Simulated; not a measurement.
# Monolayer T-SnS2, strain -1 %: surface electronic structure, part 2 of 2

Wanted: the bands by layer, the work function or ionisation potential, and valence spectra of monolayer T-SnS2, strain -1 %. Spin–orbit coupling is left out of the bands unless a step names it.

DFT, PBEsol, plane-wave PAW, scalar-relativistic; PAW set soft_1.

So far, gap on the k-mesh (eV): step 2 (relaxation) 1.51.

## Step 3: Bands by layer (continued)

The DOS has structure finer than the step of the table below, so its rows give means over 2 eV, whole bins alone (the curve runs from -22.7 to 7.70 eV). Peaks (eV: height): total -20.7: 37.0, -11.1: 5.08, -0.4: 5.38, 6.1: 6.85; S 3p -2.2: 2.64, -1.0: 3.72, -0.4: 5.18, 6.1: 1.61; S 3s -11.8: 1.76, -11.1: 4.36; Sn 5p 5.2: 1.39, 5.7: 1.58, 6.1: 2.57, 6.5: 1.63; Sn 5s -6.9: 0.879, -6.2: 0.409, 2.6: 0.883, 3.0: 0.586.

The DOS by E, zero at the valence-band maximum; means over each step; values in states/eV/cell:

| E (eV) | total | S 3p | S 3s | Sn 5p | Sn 5s | Sn 4d |
| --- | --- | --- | --- | --- | --- | --- |
| -20 | 4.95 | 0.0152 | 0.0111 | 0.00214 | 3.0e-4 | 4.92 |
| -18 | 0 | 0 | 0 | 0 | 0 | 0 |
| -16 | 0 | 0 | 0 | 0 | 0 | 0 |
| -14 | 0.242 | 0.0130 | 0.134 | 0.0280 | 0.0666 | 1.9e-4 |
| -12 | 1.62 | 0.0318 | 1.19 | 0.297 | 0.0798 | 0.0109 |
| -10 | 0.142 | 0.00115 | 0.122 | 0.0125 | 0.00328 | 0.00191 |
| -8 | 0.0794 | 0.0305 | 0.00374 | 4.0e-5 | 0.0444 | 9.0e-5 |
| -6 | 0.912 | 0.351 | 0.173 | 0.00328 | 0.376 | 0.00117 |
| -4 | 1.14 | 0.722 | 0.0643 | 0.329 | 0.00693 | 0.00198 |
| -2 | 1.95 | 1.52 | 0.0589 | 0.321 | 0.0156 | 0.00369 |
| 0 | 1.92 | 1.84 | 0.00913 | 0.0311 | 0.00364 | 0.00917 |
| 2 | 0.843 | 0.459 | 0.00968 | 0.0235 | 0.309 | 4.3e-4 |
| 4 | 0.466 | 0.132 | 0.0528 | 0.175 | 0.0616 | 7.8e-5 |
| 6 | 3.25 | 0.652 | 0.124 | 1.27 | 0.00578 | 1.9e-4 |

Sums over each group's atoms; a table of it gives point samples, which can step over narrow peaks. The DOS of the group by E, zero at the valence-band maximum; values in states/eV:

```csv
E (eV),layer 1: S 3p,layer 3: S 3p,layer 2: Sn 5p,layer 1: S 3s,layer 3: S 3s,layer 2: Sn 5s,layer 2: Sn 4d
-16,0,0,0,0,0,0,0
-14,6.8e-4,6.8e-4,6.8e-4,0.00790,0.00790,0.00973,0
-12,0.0136,0.0136,0.272,0.363,0.363,0.0570,0.00256
-10,0,0,0,0,0,0,0
-8,0,0,0,0,0,0,0
-6,0.0999,0.0999,0.00401,0.0559,0.0559,0.227,5.4e-4
-4,0.492,0.492,0.485,0.0362,0.0362,4.8e-4,0.00297
-2,0.696,0.696,0.325,0.0254,0.0254,0.0136,0.00289
0,0.501,0.501,0.00272,2.6e-4,2.6e-4,9.1e-5,0.00570
2,0.208,0.208,0.0262,0.00461,0.00461,0.293,5.2e-4
4,0.00188,0.00188,0.0402,0.00826,0.00826,0,0
6,0.509,0.509,1.68,0.0717,0.0717,0.00504,3.2e-4
```

Simulated valence spectra by photon energy, shown to 13 eV, since a deeper line would dwarf them at some energies; the 100 % can be that line's tail at the edge; this run's widths, added to any smearing of the DOS itself: Gaussian 0.6 eV, Lorentzian 0.1 eV plus 0.03 an eV of depth. Table of intensity by binding energy, zero at the valence-band maximum; values in % of the maximum within 13 eV:

```csv
binding energy (eV),21.2 eV,40.8 eV,1486.7 eV,2984.3 eV,8047.8 eV
-1.0,1.34,1.85,1.53,1.05,0.662
-0.5,5.30,5.81,4.02,2.49,1.33
0.0,40.1,40.4,25.6,14.8,6.91
0.5,97.5,97.5,61.7,35.9,17.4
1.0,77.6,77.7,50.6,30.9,17.0
1.5,37.4,37.9,27.1,18.8,13.1
2.0,44.9,45.9,35.4,26.7,21.0
2.5,49.8,51.3,41.1,32.1,26.4
3.0,34.6,36.4,30.7,24.9,21.4
3.5,27.6,29.8,26.1,21.7,19.0
4.0,28.0,30.1,27.1,23.0,20.5
4.5,19.5,22.1,21.1,18.6,17.6
5.0,9.35,16.3,20.1,19.8,23.2
5.5,8.18,17.8,25.0,26.1,33.5
6.0,7.34,15.6,23.5,25.5,35.0
6.5,9.36,17.9,28.6,31.9,46.3
7.0,8.43,15.5,25.3,28.5,42.5
7.5,2.46,5.66,8.71,9.28,12.8
8.0,0.731,3.13,4.31,4.06,4.43
8.5,0.412,3.00,4.02,3.61,3.44
9.0,0.287,3.42,4.59,4.10,3.73
9.5,0.219,4.45,6.08,5.54,5.06
10.0,0.175,7.30,10.3,9.69,9.13
10.5,-,20.6,29.9,29.3,28.7
11.0,-,58.9,86.5,86.2,85.8
11.5,-,62.9,92.9,93.3,93.8
12.0,-,42.3,63.2,64.0,65.9
12.5,-,27.6,42.0,42.8,45.5
```

Maxima picked by a test of local sharpness, so broad peaks and shoulders can be missing; peaks within 0.45 eV of a curve's cut are left out. Valence peaks, by row:

```csv
photon energy (eV),binding energy (eV),height (% of the maximum within 13 eV),main shell,its share (%)
21.2,6.729,10.07,S 3p,97.88
21.2,3.978,28,S 3p,79.02
21.2,2.329,52.61,S 3p,86.99
21.2,0.6285,100,S 3p,98.67
40.8,20.73,1157,Sn 4d,99.89
40.8,11.28,67.88,S 3s,85.46
40.8,6.678,18.66,S 3p,50.2
40.8,5.329,18.34,S 3p,43.08
40.8,3.978,30.16,S 3p,70.01
40.8,2.329,54.09,S 3p,80.73
40.8,0.6285,100,S 3p,94.15
1487,20.73,1371,Sn 4d,99.9
1487,11.28,100,S 3s,85.45
1487,6.729,30.14,Sn 5s,54.17
1487,5.428,25.17,S 3s,44.25
1487,4.029,27.13,S 3p,45.64
1487,2.329,42.76,S 3p,60.05
1487,0.6285,63.49,S 3p,87.2
2984,20.73,935.8,Sn 4d,99.86
2984,11.28,100,S 3s,85.65
2984,6.729,33.92,Sn 5s,68.07
2984,5.479,26.1,Sn 5s,43.62
2984,4.079,23.07,Sn 5p,44.44
2984,2.378,33.02,S 3p,41.68
2984,0.6285,37.24,S 3p,80.37
8048,20.73,419.7,Sn 4d,99.7
8048,11.28,100,S 3s,85.18
8048,6.729,50.21,Sn 5s,83.18
8048,4.079,20.67,Sn 5p,57.25
8048,2.378,26.88,Sn 5p,51.08
8048,0.7285,18.55,S 3p,62.73
```

From the valence-band maximum. The planar mean, electrostatic potential by z:

```csv
z (Å),"planar mean, electrostatic potential (eV)"
0.0,6.67
0.5,6.67
1.0,6.67
1.5,6.67
2.0,6.67
2.5,6.67
3.0,6.67
3.5,6.67
4.0,6.67
4.5,6.67
5.0,6.66
5.5,6.59
6.0,6.28
6.5,4.74
7.0,-1.35
7.5,-5.19
8.0,-5.17
8.5,-6.11
9.0,-5.15
9.5,-6.02
10.0,-5.25
10.5,-4.97
11.0,-0.335
11.5,5.14
12.0,6.35
12.5,6.61
13.0,6.66
13.5,6.67
14.0,6.67
14.5,6.67
15.0,6.67
15.5,6.67
16.0,6.67
16.5,6.67
17.0,6.67
17.5,6.67
```

The intensity has structure finer than the step of the table below, so its rows give means over 1 eV, whole bins alone (the curve runs from -22.7 to 1.40 eV). Peaks (eV: height): S K-beta -0.6: 99.9; S K-beta, E along x -0.5: 80.3; S K-beta, E along y -0.5: 80.3; S K-beta, E along z -0.7: 145; S L2,3 -11.2: 99.3, -5.3: 13.3.

Shapes are the site's partial DOS without matrix elements, which overweights lines from ligand s bands. Intensity against emission energy less the core level's binding energy, zero at the valence-band maximum; means over each step; values in % of the unpolarised maximum:

| emission energy less the core level's binding energy (eV) | S K-beta | S K-beta, E along x | S K-beta, E along y | S K-beta, E along z | S L2,3 |
| --- | --- | --- | --- | --- | --- |
| -22 | 0.215 | 0.207 | 0.207 | 0.230 | 0.223 |
| -21 | 0.530 | 0.517 | 0.517 | 0.557 | 0.873 |
| -20 | 0.364 | 0.364 | 0.364 | 0.365 | 0.429 |
| -19 | 0.196 | 0.192 | 0.192 | 0.202 | 0.262 |
| -18 | 0.179 | 0.174 | 0.174 | 0.188 | 0.313 |
| -17 | 0.195 | 0.187 | 0.187 | 0.210 | 0.439 |
| -16 | 0.234 | 0.220 | 0.220 | 0.262 | 0.700 |
| -15 | 0.320 | 0.282 | 0.282 | 0.396 | 1.42 |
| -14 | 0.642 | 0.472 | 0.472 | 0.982 | 7.20 |
| -13 | 1.18 | 0.914 | 0.914 | 1.71 | 21.7 |
| -12 | 1.25 | 1.08 | 1.08 | 1.58 | 50.5 |
| -11 | 1.01 | 0.962 | 0.962 | 1.10 | 68.9 |
| -10 | 0.845 | 0.873 | 0.873 | 0.791 | 6.78 |
| -9 | 1.17 | 1.28 | 1.28 | 0.949 | 1.88 |
| -8 | 2.54 | 3.05 | 3.05 | 1.52 | 1.16 |
| -7 | 9.06 | 11.7 | 11.7 | 3.85 | 4.62 |
| -6 | 10.8 | 11.2 | 11.2 | 9.80 | 8.21 |
| -5 | 14.2 | 13.0 | 13.0 | 16.6 | 8.23 |
| -4 | 26.5 | 29.8 | 29.8 | 20.0 | 4.46 |
| -3 | 38.5 | 39.8 | 39.8 | 36.0 | 4.31 |
| -2 | 50.1 | 50.3 | 50.3 | 49.5 | 3.87 |
| -1 | 80.1 | 66.0 | 66.0 | 108 | 1.71 |
| 0 | 53.3 | 50.9 | 50.9 | 58.1 | 0.486 |

Sums over each group's atoms; left-over states aren't shared out by site. Site centres, by row:

```
  group  element  shell  occupied states  centre of occupied part (eV)  centre up to the window's top (eV)
layer 1        S     3s            1.771                        -10.52                              -8.962
layer 1        S     3p            4.533                        -2.194                             -0.6697
layer 2       Sn     5s            1.194                        -7.771                              -3.754
layer 2       Sn     5p             2.05                        -5.933                               1.231
layer 2       Sn     4d            9.998                        -20.64                              -20.63
layer 3        S     3s            1.771                        -10.52                              -8.962
layer 3        S     3p            4.533                        -2.194                             -0.6697
```

Shapes are the site's partial DOS without matrix elements, which overweights lines from ligand s bands. Emission peaks, by row:

```csv
line,energy (eV),height (%)
S K-beta,-6.678,11.5
S K-beta,-2.279,53.24
S K-beta,-0.6285,100
"S K-beta, E along x",-6.729,14.73
"S K-beta, E along x",-2.228,52.87
"S K-beta, E along x",-0.4785,80.49
"S K-beta, E along y",-6.729,14.73
"S K-beta, E along y",-2.228,52.87
"S K-beta, E along y",-0.4785,80.49
"S K-beta, E along z",-5.229,18.29
"S K-beta, E along z",-2.279,54.03
"S K-beta, E along z",-0.6785,145
"S L2,3",-11.18,100
"S L2,3",-5.279,13.44
"S L2,3",-2.329,6.526
```

Recipe: projected DOS times atomic cross section and asymmetry factor (unpolarised light, 54.7° from the beam), occupied states only, Fermi edge at 20 K, a Lorentzian width of 0.1 eV growing by 0.03 eV per eV of binding energy, and a resolution of 0.6 eV. Each atom is damped by exp[−depth/(λ cos θ)], θ = 60° from the normal, λ from the universal curve. Curves are cut 10 eV under the photon energy, above any shell that the free atom's threshold puts out of reach, or at the lower edge of the window: 10.1 eV at 21.2 eV, 22.7 eV at 40.8 eV, 22.7 eV at 1486.7 eV, 22.7 eV at 2984.3 eV and 22.7 eV at 8047.8 eV. Matrix elements of the solid and inelastic losses aren't modelled, nor non-dipole terms, which matter above 3 keV.

How the area divides among the shells (%):

| shell | 21.2 eV | 40.8 eV | 1486.7 eV | 2984.3 eV | 8047.8 eV |
| --- | --- | --- | --- | --- | --- |
| S 3s | 0.0 | 6.4 | 8.1 | 11.2 | 19.4 |
| S 3p | 91.9 | 10.6 | 5.4 | 4.0 | 2.8 |
| Sn 5s | 0.1 | 0.4 | 1.7 | 3.3 | 10.4 |
| Sn 5p | 8.0 | 1.1 | 1.7 | 2.9 | 5.9 |
| Sn 4d | 0.0 | 81.5 | 83.1 | 78.6 | 61.4 |

Regions along c: top from 10.1 to 14.5 Å, middle from 8.4 to 9.6 Å.

States with weight above 0.08 nearest the zero at K of the zone, within the window kept, -7.1 to 6.1 eV (levels that the program groups as degenerate share a row):

```csv
E (eV),"weight, total","weight, top","weight, middle"
-7.11,1.00,0.15,0.38
-3.79,2.00,0.53,0.50
-3.39,1.00,0.33,0.07
-0.80,2.00,0.68,0.26
2.65,1.00,0.34,0.21
5.99,2.00,0.52,0.66
```

States with weight above 0.08 nearest the zero at Γ of the zone, within the window kept, -7.1 to 6.1 eV (levels that the program groups as degenerate share a row):

```csv
E (eV),"weight, total","weight, top","weight, middle"
-5.12,1.00,0.30,0.29
-1.07,1.00,0.32,0.13
-0.47,2.00,0.64,0.23
-0.07,2.00,0.69,0.18
2.60,1.00,0.21,0.21
3.83,1.00,0.22,0.20
5.49,2.00,0.36,0.78
```

States with weight above 0.08 nearest the zero at M of the zone, within the window kept, -7.1 to 6.1 eV (levels that the program groups as degenerate share a row):

| E (eV) | weight, total | weight, top | weight, middle |
| --- | --- | --- | --- |
| -6.90 | 1.00 | 0.20 | 0.32 |
| -4.62 | 1.00 | 0.29 | 0.18 |
| -2.32 | 1.00 | 0.26 | 0.21 |
| -2.23 | 1.00 | 0.31 | 0.21 |
| -0.64 | 1.00 | 0.31 | 0.16 |
| -0.30 | 1.00 | 0.38 | 0.05 |
| 1.52 | 1.00 | 0.28 | 0.24 |
| 4.67 | 1.00 | 0.26 | 0.16 |
| 6.06 | 1.00 | 0.29 | 0.24 |

The largest force component on a free atom is 0.048 eV/Å, a little over the usual target of 0.03 eV/Å.

## Step 4: Results

| Property | Result |
| --- | --- |
| ionisation potential | 6.67 eV |
| electron affinity (Kohn–Sham) | 5.16 eV |

What this shows: The valence top of monolayer T-SnS2, strain -1 % lies 6.67 eV below the vacuum and the lowest empty level 5.16 eV. The gap on the path is indirect, from a point between Γ and M to M. At 21.2 eV the valence spectrum has its highest listed peaks within 9.65 eV at 0.6 eV (S 3p), 2.3 eV (S 3p) and 4.0 eV (S 3p). At 1486.7 eV the valence spectrum has its highest listed peaks within 13 eV at 0.6 eV (S 3p), 2.3 eV (S 3p), 4.0 eV (mixed, S 3p leading), 6.7 eV (Sn 5s) and 11.3 eV (S 3s), and the deeper Sn 4d line at 20.7 eV is higher still (without the spin–orbit splitting that a measurement shows). The shell named is the one with most of the intensity, cross sections included, not always the one with most states there. In the main run, from 1486.7 eV towards hard X-rays the S 3s share grows by 11 points, as its cross section falls more slowly with photon energy than those of the shells it gains on. The strain counts from the parent's lattice, not from this functional's own. Semilocal functionals put filled localised shells such as Sn 4d too near the top of the filled states. Spin–orbit coupling is left out, which matters for the heavy atoms here. The affinity uses the Kohn–Sham gap, which is too small, so the true affinity is lower and the true ionisation potential usually higher.

Wall times of the underlying runs (SnS2, 3 atoms, cutoff 420 eV), all on 4 threads of Intel Xeon Platinum 8375C at 2.90GHz (Ice Lake), shared host:

| run | level | k-mesh | wall time |
| --- | --- | --- | --- |
| relaxation of atoms | PBEsol+D3(BJ) | 6×6×1 | 1.3 s |
| SCF, states at listed k-points and DOS | PBEsol | 12×12×1 | 2.8 s |

[Logs are printed without paths, hosts, clocks, repeated set-up lines and the standing remarks that a program may print on its own settings, such as how far it seeks lower states.]

[Hosts, paths, dates, database ids (printed as entryN), source tags and the programs' standing remarks are cut or masked in the printed files.]

[Maps of the electrostatic potential energy from the program leave out the sawtooth potential of an applied field or a dipole correction, so their vacuum need not be flat; work functions include it.]
